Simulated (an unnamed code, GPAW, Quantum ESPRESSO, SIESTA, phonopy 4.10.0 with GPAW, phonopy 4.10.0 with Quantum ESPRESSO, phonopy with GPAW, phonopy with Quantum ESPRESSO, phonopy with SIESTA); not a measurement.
## Iridium (Fm-3m): bases and programs for finite displacements

Aim: the phonons of Iridium (Fm-3m) from the forces of several programs and bases.

Program: Quantum ESPRESSO 7.5. Level of theory: DFT LDA, scalar-relativistic, plane waves, JTH PAW pseudopotentials (first level). Results are calculated unless marked as measured.

The database entry behind the starting cell differs from later determinations by our own check (0.1 to 0.3 % short, probably kX units), so it need not match the best structure at ambient conditions.

### 1. The starting structure

The structure is cubic, space group Fm-3m (No. 225). The conventional cell has a = 3.831 Å, b = 3.831 Å, c = 3.831 Å, α = 90.00°, β = 90.00°, γ = 90.00°. Nearest to Ir lie 12 Ir at 2.71 Å.

As a file:

```cif
data_structure
_symmetry_space_group_name_H-M 'Fm-3m'
_symmetry_Int_Tables_number 225
_cell_length_a 3.8312
_cell_length_b 3.8312
_cell_length_c 3.8312
_cell_angle_alpha 90.000
_cell_angle_beta 90.000
_cell_angle_gamma 90.000
_cell_volume 56.23
loop_
_atom_site_label
_atom_site_type_symbol
_atom_site_symmetry_multiplicity
_atom_site_Wyckoff_symbol
_atom_site_fract_x
_atom_site_fract_y
_atom_site_fract_z
_atom_site_occupancy
Ir1 Ir 4 a 0.00000 0.00000 0.00000 1
```

### 2. A first look

A cheap run with smearing and empty bands tells whether the crystal has a gap, which sets the smearing width and the k meshes later on.

This step: DFT LDA, scalar-relativistic, plane waves, PAW; PAW set soft_1 (unnamed code).

input.yaml reads:

```yaml
crystal:
  lattice:
    - [0.0, 1.9156, 1.9156]
    - [1.9156, 0.0, 1.9156]
    - [1.9156, 1.9156, 0.0]
  atoms:
    - { symbol: Ir, position: [0.0, 0.0, 0.0] }
kpoints:
  mp_grid: { grid: [8, 8, 8] }
hamiltonian:
  xc: lda
  pseudopotentials: { kind: paw, paw: { folder: soft_1 }, xc_functional: pbe }
scf:
  occupations: { method: gaussian, width: 0.1 }
output:
  forces: true
  stress: true
  eigenvalues: true
```

The run is started by

```bash
dft run input.yaml --threads 4 --pin off --max-ram 9216MiB --backend cpu --events-out ev --progress --plain --runs-dir out
```

Numbers of over 12 decimals in the logs are rounded to 6 here.

What it wrote:

```text
Engine: dft, x86_64-unknown-linux-gnu
Pseudopotentials: kind: paw
Pseudopotential: Ir, paw, valence charge 17, recommended cutoff 420 eV (normal), soft_1/Ir.paw
Functional definition: SPW92
  exchange = slater_x
  correlation = pw_c
Crystal: 1 atoms, lattice volume = 14.059 Å³
Basis set: ecut = 420 eV, 283 PW (Γ)
Bands: 13, of which v1, the nominal top of the filled ones, is band 9 counted from 1 (8 counted from 0)
Symmetry: 48 space group operations
Space group: Fm-3m (ITA 225), of the structure as read, at distance tolerance 2.4e-5 Å
k-points: 29 of 512
Non-local potential: Ir, projectors of the file, l = 0: 3, l = 1: 2, l = 2: 2, l = 3: 1
PAW form: soft (Blöchl's): semilocal exchange-correlation on the pseudo side does not see the compensation charge
PAW frozen core: Ir, regenerated for the run's functional, and the local potential with it (the file was generated under x = pbe(κ = 0.804, μ = 0.219515), c = pbe(β = 0.066725))
[...]
E_aug_tail   = 0.000346  (compensation charges beyond the density's cutoff)
  E_ewald      = -2490.067375
  E_core_change = 0.411683  (= ΣΔE_core)
  E_smearing   = -0.009206  (= −TS)
  E_closure    = 0.000000  (closes the sum)
  Σ components = -11664.474532   (vs F -11664.474532, Δ=0.00e0)
--- Forces (eV/Å), atoms counted from 1 ---
  atom   1  Ir    -0.00000000    -0.00000000     0.00000000
  max |Σ_I F_I| component: 1.81e-31 eV/Å
--- Stress (GPa, compression-positive) ---
       -4.716289       0.000000      -0.000000
        0.000000      -4.716289       0.000000
       -0.000000      -0.000000      -4.716289
  P = ⅓ Tr σ = -4.7163 GPa (-47.163 kbar)
--- Band table (eV; the first three rows and the last of 29) ---
  k-point 0: bands = [... 5 lower, 21.6946, 21.6946, 21.6946, 24.4632, 24.4632, 39.2762, 44.7865, 44.7865]
  k-point 1: bands = [... 5 lower, 21.3707, 21.9617, 21.9617, 24.3147, 24.3147, 40.3956, 42.4700, 45.9313]
  k-point 2: bands = [... 5 lower, 21.1883, 22.1523, 22.1523, 24.6300, 24.6300, 39.1405, 41.9821, 48.8575]
  k-point 28: bands = [... 5 lower, 20.7096, 20.7096, 23.8256, 27.1496, 33.7564, 34.7132, 34.7132, 39.0721]
[key lines of the parts left out:]
SCF converged after 6 iterations
Free energy (F): -11664.474532 eV
Fermi energy:    25.696737 eV
```

Elapsed: 0.56 s, on 4 threads of Intel Xeon at 2.70GHz, shared host; peak memory 0.27 GiB; 0.84 s of CPU time.

Worked out from the results:

| Item | Value |
| --- | --- |
| pressure | -4.716 GPa |
| volume per atom | 14.06 Å³ |
| gap on the k-mesh | 0 eV |

No gap opens on this mesh, so smearing is kept; the start stands at -4.7 GPa.

### 3. The level's own cell, Quantum ESPRESSO LDA

A level has its own equilibrium cell, which is sought here; levels that aren't relaxed below take the first one's cell. Plane waves with JTH PAW potentials: the basis doesn't move with the atoms and converges with the cutoff.

This step: DFT LDA, scalar-relativistic, plane waves, JTH PAW pseudopotentials (Quantum ESPRESSO 7.5).

relax.py reads:

```python
import os
import numpy as np
from ase.io import read, write
from ase.calculators.espresso import Espresso, EspressoProfile
from ase.constraints import FixSymmetry
from ase.optimize import BFGS
from ase.filters import FrechetCellFilter

def calculator(label):
    return Espresso(profile=EspressoProfile(command='mpirun -n 4 pw.x -nk 4', pseudo_dir=os.path.abspath('pseudo')), directory=label,
                    pseudopotentials={'Ir': 'Ir.upf'}, kpts=(18, 18, 18),
                    input_data=dict(ecutwfc=54.0, ecutrho=270.0, occupations='smearing', smearing='fd', degauss=0.00735, conv_thr=1e-10,
                                    mixing_beta=0.7, electron_maxstep=200, tprnfor=True, tstress=True))

atoms = read('POSCAR')
atoms.set_constraint(FixSymmetry(atoms, symprec=1e-3))
atoms.calc = calculator('relax')
opt = BFGS(FrechetCellFilter(atoms), trajectory='relax.traj')
if not opt.run(fmax=0.002, steps=80):
    raise RuntimeError('relaxation not converged')
print('cell', atoms.cell.cellpar().round(4), 'volume per atom', round(atoms.get_volume() / len(atoms), 4))
```

POSCAR reads:

```
Ir
 1.0000000000000000
     0.0000000000000000    1.9156000000000000    1.9156000000000000
     1.9156000000000000    0.0000000000000000    1.9156000000000000
     1.9156000000000000    1.9156000000000000    0.0000000000000000
 Ir 
   1
Direct
  0.0000000000000000  0.0000000000000000 -0.0000000000000000
```

The run is started by

```bash
python relax.py
```

What it wrote:

```text
[clock times left out]
Step          Energy          fmax
BFGS:    0   -10887.451197        0.568433
BFGS:    1   -10887.454756        0.276362
BFGS:    2   -10887.455869        0.006730
BFGS:    3   -10887.455869        0.000063
cell [ 2.6941  2.6941  2.6941 60.     60.     60.    ] volume per atom 13.8275
```

Relaxation path:

```
step  energy less that of the first step (eV)  volume (Å³)
   1                                   0.0000        14.06
   2                                  -0.0036        13.72
   3                                  -0.0047        13.83
   4                                  -0.0047        13.83
```

```
conventional cell, symmetrised  before  after  change
                         a (Å)   3.831  3.810  -0.6 %
                         b (Å)   3.831  3.810  -0.6 %
                         c (Å)   3.831  3.810  -0.6 %
              volume (Å³/atom)   14.06  13.83  -1.6 %
```

The relaxed structure:

```cif
data_structure
_symmetry_space_group_name_H-M 'P 1'
_symmetry_Int_Tables_number 1
_cell_length_a 2.6941
_cell_length_b 2.6941
_cell_length_c 2.6941
_cell_angle_alpha 60.000
_cell_angle_beta 60.000
_cell_angle_gamma 60.000
_cell_volume 13.83
loop_
_atom_site_label
_atom_site_type_symbol
_atom_site_fract_x
_atom_site_fract_y
_atom_site_fract_z
_atom_site_occupancy
Ir1 Ir 0.00000 0.00000 0.00000 1
```

Worked out from the results:

```yaml
volume_per_atom: 13.83 Å³
```

The cutoff is raised for this step, since the stress converges more slowly than the forces and a low one would shrink the cell.

### 4. Displaced cells, Quantum ESPRESSO LDA (own cell)

Moving one atom of a 2×2×2 supercell by 0.02 Å and reading all forces gives a row of force constants; symmetry keeps the number of cells small.

forces.py reads:

```python
import os
import numpy as np
from ase.io import read, write
from ase.calculators.espresso import Espresso, EspressoProfile
from glob import glob

def calculator(label):
    return Espresso(profile=EspressoProfile(command='mpirun -n 4 pw.x -nk 4', pseudo_dir=os.path.abspath('pseudo')), directory=label,
                    pseudopotentials={'Ir': 'Ir.upf'}, kpts=(8, 8, 8),
                    input_data=dict(ecutwfc=40.0, ecutrho=200.0, occupations='smearing', smearing='fd', degauss=0.00735, conv_thr=1e-10,
                                    mixing_beta=0.7, electron_maxstep=200, tprnfor=True, tstress=False))

forces = []
for name in sorted(glob('POSCAR-*')):
    atoms = read(name, format='vasp')
    atoms.calc = calculator(name.replace('POSCAR', 'disp'))
    forces.append(atoms.get_forces())
    print(name, 'energy', round(atoms.get_potential_energy(), 6), 'eV  largest force', round(float(abs(forces[-1]).max()), 5), 'eV/A', flush=True)
np.save('forces.npy', np.array(forces))
```

POSCAR reads:

```
Ir
 1.0000000000000000
     0.0000000000000000    1.9050414000000011    1.9050414000000007
     1.9050413999999987    0.0000000000000000    1.9050413999999998
     1.9050413999999987    1.9050414000000002    0.0000000000000000
 Ir 
   1
Direct
  0.0000000000000000  0.0000000000000000  0.0000000000000000
```

displace.py reads:

```python
import phonopy
from phonopy.interface.calculator import read_crystal_structure, write_supercells_with_displacements

cell, info = read_crystal_structure('POSCAR', interface_mode='vasp')
ph = phonopy.Phonopy(cell, supercell_matrix=[2, 2, 2], primitive_matrix='P')
ph.generate_displacements(distance=0.02)
write_supercells_with_displacements('vasp', ph.supercell, ph.supercells_with_displacements)
ph.save('phonopy_disp.yaml')
print(len(ph.supercells_with_displacements), 'displaced supercells of', len(ph.supercell), 'atoms')
```

The run is started by

```bash
python displace.py
python forces.py
```

What it wrote:

```text
POSCAR-001 energy -87099.563456 eV  largest force 0.21614 eV/A
```

The largest force component is 0.22 eV/Å. The forces are taken at 40 Ry, well under the cutoff of the relaxation, so they carry a larger basis error.

### 5. From forces to phonons, Quantum ESPRESSO LDA (own cell)

Forces over shifts give the constants, symmetry fills in the rest, and the drift of the forces is removed so that the acoustic modes vanish at Γ. Only wavevectors that fit the supercell are exact.

phonons.py reads:

```python
import numpy as np
import phonopy

ph = phonopy.load('phonopy_disp.yaml', produce_fc=False, is_nac=False)
f = np.load('forces.npy')
ph.forces = f - f.mean(axis=1, keepdims=True)
ph.produce_force_constants()
ph.symmetrize_force_constants()
ph.run_mesh([2, 2, 2], is_gamma_center=True)
for q, w, x in zip(ph.mesh.qpoints, ph.mesh.weights, ph.mesh.frequencies):
    print('q', np.round(q, 4), 'weight', w, 'THz', np.round(x, 3))
ph.run_mesh([15, 15, 15], is_gamma_center=True)
ph.run_thermal_properties(temperatures=[100, 300], cutoff_frequency=0.05)
for t, F, S, C in zip(*ph.thermal_properties.thermal_properties):
    print(f'T {t:.0f} K  F {F:.3f} kJ/mol  S {S:.3f} J/K/mol  Cv {C:.3f} J/K/mol')
```

The run is started by

```bash
python phonons.py
```

What it wrote:

```text
q [0. 0. 0.] weight 1 THz [-0. -0.  0.]
q [-0.5  0.   0. ] weight 4 THz [3.421 3.421 6.143]
q [-0.5 -0.5  0. ] weight 3 THz [4.54 4.54 5.72]
T 100 K  F 2.155 kJ/mol  S 11.967 J/K/mol  Cv 17.636 J/K/mol
T 300 K  F -2.939 kJ/mol  S 35.757 J/K/mol  Cv 23.932 J/K/mol
```

Numbers from this step:

* share of modes beyond 3i cm⁻¹ on the dense interpolated mesh: 0
* lowest frequency on the path: 0 cm⁻¹
* lowest mode on the q mesh (acoustic ones at the zone centre apart): 114.1 cm⁻¹

Frequencies (cm⁻¹) at each irreducible wavevector; negative means imaginary. Frequencies by wavevector:

```
q (fractions)  star  mode 1  mode 2  mode 3
        0 0 0     1       0       0       0
     -0.5 0 0     4   114.1   114.1   204.9
  -0.5 -0.5 0     3   151.4   151.4   190.8
```

Phonopy, no LO-TO term. Phonon branches along the path, in cm⁻¹:

```
    point  branch 1  branch 2  branch 3
        Γ         0         0         0
  halfway       110       110       138
        X       151       151       191
  halfway       149       158       189
        U       141       172       182
jump to K       141       172       182
  halfway        88       120       156
        Γ         0         0         0
  halfway        81        81       145
        L       114       114       205
  halfway       130       147       194
        W       154       174       174
  halfway       153       159       186
        X       151       151       191
```

The phonon branches as a text plot (rows in cm⁻¹):

```
    201 |                                       ******
    192 |           ****                       *      *        **
    184 |          *    **  **                         **   ***
    175 |         *       **  *               *          ***
    166 |        *      **  *  *             *          *   *
    158 |              *     *  *                      *  ** **
    149 |       *  ******     *                       *  *  *****
    141 |      *  *      *       *          *        * **
    132 |        *        ***  *                      *
    124 |       *            *  *          *        **
    115 |     *               *   *              ****
    107 |      *                 *             **
     98 |    **                *          *   *
     90 |                       *  *         *
     81 |    *                    *      *  *
     73 |   *                    *         *
     64 |   *                     ***
     55 |                               * *
     47 |  *                       **    *
     38 |  *
     30 | *                         *** *
     21 | *                          **
     13 |                            **
      4 |*                             *
         Γ           X  U|K            Γ         L        W     X
```

The lowest mode on the 2×2×2 mesh, acoustic ones at Γ apart, lies at 114 cm⁻¹.

### 6. Relaxing the cell, GPAW LDA

A level has its own equilibrium cell, which is sought here; levels that aren't relaxed below take the first one's cell. Plane waves don't move with the atoms and converge with the cutoff; the PAW setups add fixed atomic parts.

This step: DFT LDA, scalar-relativistic, plane waves, GPAW PAW setups (GPAW 26.7.0).

relax.py reads:

```python
import os
import numpy as np
from ase.io import read, write
from gpaw import GPAW, PW, FermiDirac
from ase.constraints import FixSymmetry
from ase.optimize import BFGS
from ase.filters import FrechetCellFilter

def calculator(label):
    return GPAW(mode=PW(650), xc='LDA', kpts={'size': (18, 18, 18), 'gamma': True}, occupations=FermiDirac(0.1),
                convergence={'forces': 1e-4, 'density': 1e-7}, maxiter=200, txt=label + '.txt')

atoms = read('POSCAR')
atoms.set_constraint(FixSymmetry(atoms, symprec=1e-3))
atoms.calc = calculator('relax')
opt = BFGS(FrechetCellFilter(atoms), trajectory='relax.traj')
if not opt.run(fmax=0.002, steps=80):
    raise RuntimeError('relaxation not converged')
print('cell', atoms.cell.cellpar().round(4), 'volume per atom', round(atoms.get_volume() / len(atoms), 4))
```

POSCAR is that of step 4.

The run is started by

```bash
mpirun -n 4 gpaw python relax.py
```

What it wrote:

```text
[clock times left out]
Step          Energy          fmax
BFGS:    0      -10.916067        0.157024
BFGS:    1      -10.916296        0.075472
BFGS:    2      -10.916395        0.000500
cell [ 2.6901  2.6901  2.6901 60.     60.     60.    ] volume per atom 13.7648
cell [ 2.6901  2.6901  2.6901 60.     60.     60.    ] volume per atom 13.7648
cell [ 2.6901  2.6901  2.6901 60.     60.     60.    ] volume per atom 13.7648
cell [ 2.6901  2.6901  2.6901 60.     60.     60.    ] volume per atom 13.7648
```

Relaxation path:

```
step  energy less that of the first step (eV)  volume (Å³)
   1                                   0.0000        13.83
   2                                  -0.0002        13.73
   3                                  -0.0003        13.76
```

```
conventional cell, symmetrised  before  after  change
                         a (Å)   3.810  3.804  -0.2 %
                         b (Å)   3.810  3.804  -0.2 %
                         c (Å)   3.810  3.804  -0.2 %
              volume (Å³/atom)   13.83  13.76  -0.5 %
```

Final coordinates:

```xyz
1
Lattice="0.0000 1.9022 1.9022 1.9022 0.0000 1.9022 1.9022 1.9022 0.0000" Properties=species:S:1:pos:R:3 pbc="T T T"
Ir    0.0000    0.0000    0.0000
```

Worked out from the results:

```
volume per atom : 13.76 Å³
```

Its volume is 0.5 % below that of the first level. The cutoff is raised for this step, since the stress converges more slowly than the forces and a low one would shrink the cell.

### 7. Displaced cells, GPAW LDA (own cell)

forces.py reads:

```python
import os
import numpy as np
from ase.io import read, write
from gpaw import GPAW, PW, FermiDirac
from glob import glob
from ase.parallel import parprint, world

def calculator(label):
    return GPAW(mode=PW(600), xc='LDA', kpts={'size': (8, 8, 8), 'gamma': True}, occupations=FermiDirac(0.1),
                convergence={'forces': 1e-4, 'density': 1e-7}, maxiter=200, txt=label + '.txt')

forces = []
for name in sorted(glob('POSCAR-*')):
    atoms = read(name, format='vasp')
    atoms.calc = calculator(name.replace('POSCAR', 'disp'))
    forces.append(atoms.get_forces())
    parprint(name, 'energy', round(atoms.get_potential_energy(), 6), 'eV  largest force', round(float(abs(forces[-1]).max()), 5), 'eV/A', flush=True)
if world.rank == 0:
    np.save('forces.npy', np.array(forces))
```

POSCAR reads:

```
Ir
 1.0000000000000000
     0.0000000000000000    1.9021574000000008    1.9021574000000012
     1.9021574000000006    0.0000000000000000    1.9021574000000012
     1.9021574000000006    1.9021574000000008    0.0000000000000000
 Ir 
   1
Direct
  0.0000000000000000 -0.0000000000000000  0.0000000000000000
```

displace.py is that of step 4.

The run is started by

```bash
python displace.py
mpirun -n 4 gpaw python forces.py
```

What it wrote:

```text
POSCAR-001 energy -87.113601 eV  largest force 0.21179 eV/A
```

Numbers from this step:

- net force left over, by displaced cell: 0 eV/Å

The largest force component is 0.21 eV/Å.

### 8. Force constants by phonopy, GPAW LDA (own cell)

phonons.py is that of step 5.

The run is started by

```bash
python phonons.py
```

What it wrote:

```text
q [0. 0. 0.] weight 1 THz [-0. -0. -0.]
q [-0.5  0.   0. ] weight 4 THz [3.406 3.406 6.054]
q [-0.5 -0.5  0. ] weight 3 THz [4.511 4.511 5.642]
T 100 K  F 2.124 kJ/mol  S 12.119 J/K/mol  Cv 17.745 J/K/mol
T 300 K  F -3.009 kJ/mol  S 35.970 J/K/mol  Cv 23.952 J/K/mol
```

Numbers from this step:

```yaml
lowest_mode_on_the_q_mesh_acoustic_ones_at_the_zone_centre_apart: 113.6 cm⁻¹
```

Frequencies (cm⁻¹) at each irreducible wavevector; negative means imaginary. Frequencies by wavevector:

```
q (fractions)  star  mode 1  mode 2  mode 3
        0 0 0     1       0       0       0
     -0.5 0 0     4   113.6   113.6   201.9
  -0.5 -0.5 0     3   150.5   150.5   188.2
```

Phonopy, no LO-TO term. Phonon branches along the path, in cm⁻¹:

```
    point  branch 1  branch 2  branch 3
        Γ         0         0         0
  halfway       110       110       136
        X       150       150       188
  halfway       148       157       186
        U       141       170       179
jump to K       141       170       179
  halfway        88       119       154
        Γ         0         0         0
  halfway        80        80       143
        L       114       114       202
  halfway       129       146       192
        W       153       172       172
  halfway       152       158       184
        X       150       150       188
```

The phonon branches as a text plot (rows in cm⁻¹):

```
    198 |                                       ******
    189 |           ****                       *      *       ***
    181 |          *    **  **                         ***  **
    172 |         *      ***  *               *          ***
    164 |        *      *   *  *             *          *   **
    156 |             **     *  *                      *  ******
    147 |       *  ******     *                       * **    ***
    139 |      *  *      ***     *          *        * *
    130 |        *          *  *                      *
    122 |       *            *  *          *       ***
    114 |     **              *   *             ****
    105 |                        *        *    *
     97 |    **                *              *
     88 |                       * **         *
     80 |    *                           *  *
     72 |   *                    *         *
     63 |   *                     ***
     55 |                               * *
     46 |  *                       **    *
     38 |  *
     29 | *                         *** *
     21 | *                          **
     13 |                            **
      4 |*                             *
         Γ           X  U|K            Γ         L        W     X
```

The highest mode goes from 205 cm⁻¹ in the first level to 202 cm⁻¹, in a cell 0.5 % smaller.

(Continued in part 2 of 2.)

[Host names and launcher messages were left out of these logs when they were recorded.]

[Logs are printed without paths, hosts, clocks, repeated set-up lines and the standing remarks that a program may print on its own settings, such as how far it seeks lower states.]

[Hosts, paths, dates, database ids (printed as entryN), source tags and the programs' standing remarks are cut or masked in the printed files.]
